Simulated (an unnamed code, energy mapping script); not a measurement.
# EuO: exchange couplings from total energies, part 2 of 2

Wanted: the magnetic order of EuO, its couplings and an estimate of its ordering temperature, by PBE+U (6 eV).

PBE with U = 6 eV on Eu f, ortho-atomic projectors; plane waves, U on orthogonalised atomic orbitals unless named otherwise, collinear spin, no spin–orbit coupling.

So far. Step 4 (Parallel start in cell A (4 atoms)): The run ends ferromagnetic.

### Step 5. Compensated +− start in cell A (4 atoms)

This order reverses 6 of the 12 neighbours at 3.64 Å and 6 of the 6 neighbours at 5.14 Å, counted for an average magnetic atom.

File input.yaml:

```yaml
crystal:
  lattice:
    - [0.0, -2.57195, -2.57195]
    - [-2.57195, 0.0, -2.57195]
    - [2.57195, 2.57195, -5.1439]
  atoms:
    - { symbol: Eu, position: [0.5, 0.5, 0.5], spin: 7.0 }
    - { symbol: Eu, position: [0.0, 0.0, 0.0], spin: -7.0 }
    - { symbol: O, position: [0.75, 0.75, 0.75] }
    - { symbol: O, position: [0.25, 0.25, 0.25] }
magnetization:
  spin_polarized: true
kpoints:
  mp_grid: { grid: [6, 6, 6] }
hamiltonian:
  xc: pbe
  hubbard:
    sites:
      - { species: Eu, l: f, u_eff: 6.0 }
      - { site: 0, l: f, u_eff: 6.0, starting_ns: [{ spin: up, occupation_matrix: eu1_major }, { spin: down, occupation_matrix: eu1_minor }] }
      - { site: 1, l: f, u_eff: 6.0, starting_ns: [{ spin: up, occupation_matrix: eu1_minor }, { spin: down, occupation_matrix: eu1_major }] }
    projectors: ortho-atomic
    occupation_matrices:
      eu1_major:
        matrix:
          - [0.989, 0.0, 0.0, 0.0, 0.0, 0.0, 0.0]
          - [0.0, 0.992, 0.0, 0.0, 0.0, 0.002, 0.0]
          - [0.0, 0.0, 0.992, 0.0, 0.0, 0.0, -0.002]
          - [0.0, 0.0, 0.0, 0.993, 0.0, 0.0, 0.0]
          - [0.0, 0.0, 0.0, 0.0, 0.986, 0.0, 0.0]
          - [0.0, 0.002, 0.0, 0.0, 0.0, 0.991, 0.0]
          - [0.0, 0.0, -0.002, 0.0, 0.0, 0.0, 0.991]
      eu1_minor:
        matrix:
          - [0.005, 0.0, 0.0, 0.0, 0.0, 0.0, 0.0]
          - [0.0, 0.003, 0.0, 0.0, 0.0, -0.001, 0.0]
          - [0.0, 0.0, 0.003, 0.0, 0.0, 0.0, 0.001]
          - [0.0, 0.0, 0.0, 0.002, 0.0, 0.0, 0.0]
          - [0.0, 0.0, 0.0, 0.0, 0.001, 0.0, 0.0]
          - [0.0, -0.001, 0.0, 0.0, 0.0, 0.003, 0.0]
          - [0.0, 0.0, 0.001, 0.0, 0.0, 0.0, 0.003]
scf:
  occupations: { method: fermi_dirac, width: 0.05 }
output:
  eigenvalues: true
  write_density: true
  write_potential: true
  elf: true
  volumetric_format: npy
```

On the command line:

```sh
> dft run input.yaml --threads 4 --pin off --max-ram 8192MiB --backend cpu --events-out ev --progress --plain --runs-dir out
```

Numbers of over 12 decimals in the logs are rounded to 6 here.

Log:

```text
[...]
Crystal: 4 atoms, lattice volume = 68.053 Å³
Basis set: ecut = 420 eV, 1297 PW (Γ)
Bands: 36, of which v1, the nominal top of the filled ones, is band 23 counted from 1 (22 counted from 0)
Symmetry: 4 space group operations
k-points: 68 of 216
[...]
Starting moments: Σ|m| = 14 μB on 2 of 4 sites
[...]
the translation (0.5, 0.5, 0.5) carries every atom to within crystal.symmetry.tolerance of an atom of its element with the starting moment reversed, but both spin channels are solved: the dense FFT box has an odd point count along it
SCF iter   1: F=—  HF=-18671.670845 eV  |F-HF|=—  |Δ(HF+E_count)|=         —  Δρ=3.16e-1 (↑3.16e-1 ↓3.16e-1)  dr2=1.46e1  dr2_m=5.91e1  M=0.000 μB ∫|m|=14.193 μB  β_m=1.00  ethr=3.10e-3  ⟨swp⟩=5.0  Hψ=16996  notcnv=0  defer=24
[...]
SCF iter  15: F=-18673.005776 eV  HF=-18673.005776 eV  |F-HF|=1.23e-9  |Δ(HF+E_count)|=   1.87e-8  Δρ=1.26e-6 (↑1.26e-6 ↓1.17e-6)  dr2=9.44e-10  dr2_m=6.38e-10  M=0.000 μB ∫|m|=14.063 μB  ethr=7.70e-11  ⟨swp⟩=4.0  Hψ=15101  notcnv=0
SCF 1 converged in 15 iterations: F = -18673.005776 eV  dr2 = 9.44e-10
[...]
SCF converged after 15 iterations
Magnetization: 0.0000 μB (23.0000 up, 23.0000 down)
Absolute magnetization: 14.0633 μB (∫|ρ↑−ρ↓|, with the PAW one-centre terms)
[...]
Per-site moments (μB) at R_I (Å): [(6.753774, 1.060929), (-6.753774, 1.060929), (-1.0911656019431596e-7, 1.060929), (-1.0911656082417203e-7, 1.060929)]
Free energy (F): -18673.005776 eV
[...]
Internal energy: -18673.005768 eV  (E = F + TS)
E sigma→0 (E₀):  -18673.005772 eV
Entropy (-TS):   -0.000008 eV (-0.002 meV/atom)
Fermi energy:    12.977975 eV
[...]
--- Specified on-site occupations, and those of the state reported ---
  electrons in the specified blocks: 13.9080 specified, 13.9215 found
[...]
--- Band table (eV; the first three rows and the last of 136) ---
  k-point 0 ↑: bands = [... 19 lower, 12.1103, 12.4337, 12.4891, 12.4891, 14.3135, 16.2205, 16.3508, 16.3508, ... 9 higher]
  k-point 1 ↑: bands = [... 19 lower, 12.1103, 12.3814, 12.4531, 12.4531, 14.6727, 16.1384, 16.4849, 16.4849, ... 9 higher]
  k-point 2 ↑: bands = [... 19 lower, 12.1103, 12.3128, 12.3848, 12.3848, 15.5420, 16.0032, 16.8383, 16.8383, ... 9 higher]
  k-point 67 ↓: bands = [... 19 lower, 11.9915, 12.0088, 12.1455, 12.2918, 14.8992, 15.7698, 17.8316, 18.3264, ... 9 higher]
Occupation matrices written to <dir>
```

It took 9.4 s on 4 threads of Arm Neoverse V1, shared host; peak memory 0.61 GiB; 35 s of CPU time.

Spin moment in the sphere by atom:

```csv
atom,spin moment in the sphere (μB)
Eu1,6.75
Eu2,-6.75
O3,0.00
O4,0.00
```

The run ends antiferromagnetic, 19.90 meV a magnetic atom above the parallel order of its cell.

Spin density in the ac plane at fractional y = 0.000, with atoms of Eu within 0.2 Å of it.

Ten even steps from '0' (-16 e/Å³) to '9' (0 e/Å³), each cell a mean:
```
24799999999985
77899999999998
99999999999999
99999999999999
99999999999999
99999999999999
99999999999999
99999999999999
99999999999999
99999999999999
99999999999999
99999999999999
99999999999999
99999999999999
99999999999999
99999999999999
99999999999999
99999999999999
99999999999999
99999999999999
99999999999999
89999999999987
46999999999974
03899999999972
```
Columns run along a (3.6 Å), rows up along c (6.3 Å). Atoms in or near the plane, at fractional coordinates: Eu at (0.00, 0.00).

ELF in the ac plane at fractional y = 0.000, with atoms of Eu within 0.2 Å of it. It is the smooth field of the valence electrons, not physical close to the nuclei.

Ten even steps from '0' (0.03) to '9' (0.78), each cell a mean:
```
14996100014996
88995101102699
99984113320269
67641036763114
23210158987311
00000268999631
00001368999852
10000256888753
00000124565542
00000001122211
00000000000000
00000000000000
00000000000000
01112111000000
12344432100000
13578876310000
13689998520000
02589998520000
10158998410122
52125776201466
97411353114799
99841011026999
47973000027984
04995100027981
```
Columns run along a (3.6 Å), rows up along c (6.3 Å). Atoms in or near the plane, at fractional coordinates: Eu at (0.00, 0.00).

### Step 6. Order 3: parallel, cell B of 4 atoms

The parallel order again, as the reference for this cell.

This run holds the same structure in another cell (c 6.300 → 5.144 Å, α 73.2 → 90.0°, β 73.2 → 90.0°, γ 60.0 → 90.0°).

Changes to input.yaml since step 5:

```diff
@@ -3,9 +3,9 @@
     - [0.0, -2.57195, -2.57195]
-    - [-2.57195, 0.0, -2.57195]
-    - [2.57195, 2.57195, -5.1439]
+    - [0.0, 2.57195, -2.57195]
+    - [5.1439, 0.0, 0.0]
   atoms:
     - { symbol: Eu, position: [0.5, 0.5, 0.5], spin: 7.0 }
-    - { symbol: Eu, position: [0.0, 0.0, 0.0], spin: -7.0 }
-    - { symbol: O, position: [0.75, 0.75, 0.75] }
-    - { symbol: O, position: [0.25, 0.25, 0.25] }
+    - { symbol: Eu, position: [0.0, 0.0, 0.0], spin: 7.0 }
+    - { symbol: O, position: [0.5, 0.5, 0.0] }
+    - { symbol: O, position: [0.0, 0.0, 0.5] }
 magnetization:
@@ -13,3 +13,3 @@
 kpoints:
-  mp_grid: { grid: [6, 6, 6] }
+  mp_grid: { grid: [5, 5, 4] }
 hamiltonian:
@@ -20,3 +20,3 @@
       - { site: 0, l: f, u_eff: 6.0, starting_ns: [{ spin: up, occupation_matrix: eu1_major }, { spin: down, occupation_matrix: eu1_minor }] }
-      - { site: 1, l: f, u_eff: 6.0, starting_ns: [{ spin: up, occupation_matrix: eu1_minor }, { spin: down, occupation_matrix: eu1_major }] }
+      - { site: 1, l: f, u_eff: 6.0, starting_ns: [{ spin: up, occupation_matrix: eu1_major }, { spin: down, occupation_matrix: eu1_minor }] }
     projectors: ortho-atomic
@@ -45,5 +45 @@
   eigenvalues: true
-  write_density: true
-  write_potential: true
-  elf: true
-  volumetric_format: npy
```

Log:

```text
[...]
Crystal: 4 atoms, lattice volume = 68.053 Å³
Basis set: ecut = 420 eV, 1297 PW (Γ)
Bands: 36, of which v1, the nominal top of the filled ones, is band 23 counted from 1 (22 counted from 0)
Symmetry: 16 space group operations
k-points: 27 of 100
[...]
Starting moments: Σ|m| = 14 μB on 2 of 4 sites
[...]
k-point 1 ↑: bands = [... 19 lower, 11.9052, 11.9052, 11.9164, 11.9971, 11.9971, 12.0068, 12.4082, 12.5521, ... 9 higher]
  k-point 2 ↑: bands = [... 19 lower, 11.9167, 11.9202, 11.9202, 11.9202, 11.9202, 12.0807, 12.0807, 12.5730, ... 9 higher]
  k-point 26 ↓: bands = [... 19 lower, 16.9686, 19.7668, 19.7668, 21.1637, 21.1637, 21.9881, 21.9881, 22.1538, ... 9 higher]
Occupation matrices written to <dir>
[key lines of the parts left out:]
SCF converged after 13 iterations
Magnetization: 14.0000 μB (30.0000 up, 16.0000 down)
Free energy (F): -18673.042213 eV
Fermi energy:    12.926247 eV
```

Run time: 4.3 s. Hardware: 4 threads; peak memory 0.44 GiB; 13 s of CPU time.

The run ends ferromagnetic. For each magnetic atom its energy differs from the parallel run of the first cell by 1.90 meV, an error that one common reference would have brought in.

### Step 7. Run 4 (compensated +−; cell B, 4 atoms)

This order reverses 8 of the 12 neighbours at 3.64 Å and 0 of the 6 neighbours at 5.14 Å, counted for an average magnetic atom.

Changes to input.yaml since step 6:

```diff
@@ -7,3 +7,3 @@
     - { symbol: Eu, position: [0.5, 0.5, 0.5], spin: 7.0 }
-    - { symbol: Eu, position: [0.0, 0.0, 0.0], spin: 7.0 }
+    - { symbol: Eu, position: [0.0, 0.0, 0.0], spin: -7.0 }
     - { symbol: O, position: [0.5, 0.5, 0.0] }
@@ -20,3 +20,3 @@
       - { site: 0, l: f, u_eff: 6.0, starting_ns: [{ spin: up, occupation_matrix: eu1_major }, { spin: down, occupation_matrix: eu1_minor }] }
-      - { site: 1, l: f, u_eff: 6.0, starting_ns: [{ spin: up, occupation_matrix: eu1_major }, { spin: down, occupation_matrix: eu1_minor }] }
+      - { site: 1, l: f, u_eff: 6.0, starting_ns: [{ spin: up, occupation_matrix: eu1_minor }, { spin: down, occupation_matrix: eu1_major }] }
     projectors: ortho-atomic
```

Log:

```text
[...]
Crystal: 4 atoms, lattice volume = 68.053 Å³
Basis set: ecut = 420 eV, 1297 PW (Γ)
Bands: 36, of which v1, the nominal top of the filled ones, is band 23 counted from 1 (22 counted from 0)
Symmetry: 8 space group operations
k-points: 27 of 100
[...]
Starting moments: Σ|m| = 14 μB on 2 of 4 sites
[...]
k-point 1 ↑: bands = [... 19 lower, 12.0488, 12.2231, 12.6366, 12.6366, 13.6589, 15.0976, 15.8724, 17.0664, ... 9 higher]
  k-point 2 ↑: bands = [... 19 lower, 11.9805, 12.1301, 12.6194, 12.6194, 14.1589, 15.1083, 16.1017, 16.6589, ... 9 higher]
  k-point 26 ↓: bands = [... 19 lower, 12.0312, 12.0383, 12.0558, 12.1253, 16.0859, 16.2771, 16.8685, 17.0086, ... 9 higher]
Occupation matrices written to <dir>
[key lines of the parts left out:]
SCF converged after 14 iterations
Magnetization: -0.0000 μB (23.0000 up, 23.0000 down)
Free energy (F): -18673.000527 eV
Fermi energy:    13.054292 eV
```

Run time: 3.5 s. Hardware: 4 threads; peak memory 0.45 GiB; 13 s of CPU time.

The run ends antiferromagnetic, 20.63 meV a magnetic atom above the parallel order of its cell.

### Step 8. Mapping onto a Heisenberg model

Each energy difference is a sum of couplings weighted by the pairs that the order reverses. A few near shells are fitted to the differences by least squares. Energies are those extrapolated to zero occupation width, not the free energies F.

Energies from the parallel order of the same cell:

```csv
order,atoms,energy (meV a magnetic atom),moments (μB),moments kept as typed,"opposed neighbours at 3.64, 5.14 Å"
parallel in cell A,4,0.00,6.76,yes,"0, 0"
compensated +− in cell A,4,19.90,6.75,yes,"6, 6"
parallel in cell B,4,0.00,6.76,yes,"0, 0"
compensated +− in cell B,4,20.63,6.75,yes,"8, 0"
```

Couplings from the energies, with E = −Σ J e·e over ordered pairs:

```csv
pair,distance (Å),neighbours,J (meV)
Eu–Eu,3.64,12,1.29
Eu–Eu,5.14,6,0.369
```

These orders cannot tell some unfitted shells from fitted ones: the value at 3.64 Å holds J(3.64) + 2 J(6.30) + 2 J(8.13); other unfitted shells add to the values wholly or in part. No temperature is drawn.

### Step 9. Results

```json
{
 "lowest order tried": "parallel",
 "largest fitted value (a combination of shells), Eu–Eu at 3.64 Å": "1.29 meV"
}
```

**Reading.** Of the orders tried, EuO prefers parallel moments under PBE+U (6 eV). Orders that were not tried, spirals among them, may lie lower. The largest fitted value is 1.3 meV, at 3.64 Å. It is a combination of shells that these orders cannot split, so neither its size nor its sign can be laid on that pair alone. The orders also reverse pairs at 6.30 Å, which are not fitted, so the fitted values hold their part too. No fitted order reverses the pairs at 7.27 Å, so their coupling is unknown and is set to zero in the model. 2 energy differences fix 2 couplings with none to spare, so the fit tests nothing. In the fitted orders moments change by up to 0.2 % against the parallel run of the same cell, so their size stays put. With a near shell that the orders cannot separate, no temperature is given.

[Logs and program files are shortened in this print: banners, set-up blocks, solver, clock and traceback lines can be left out without a mark of their own.]

[Logs are printed without paths, hosts, clocks, repeated set-up lines and the standing remarks that a program may print on its own settings, such as how far it seeks lower states.]

[Hosts, paths, dates, database ids (printed as entryN), source tags and the programs' standing remarks are cut or masked in the printed files.]

[Where a cell is said to come from a database of computed structures, the database is the Materials Project.]
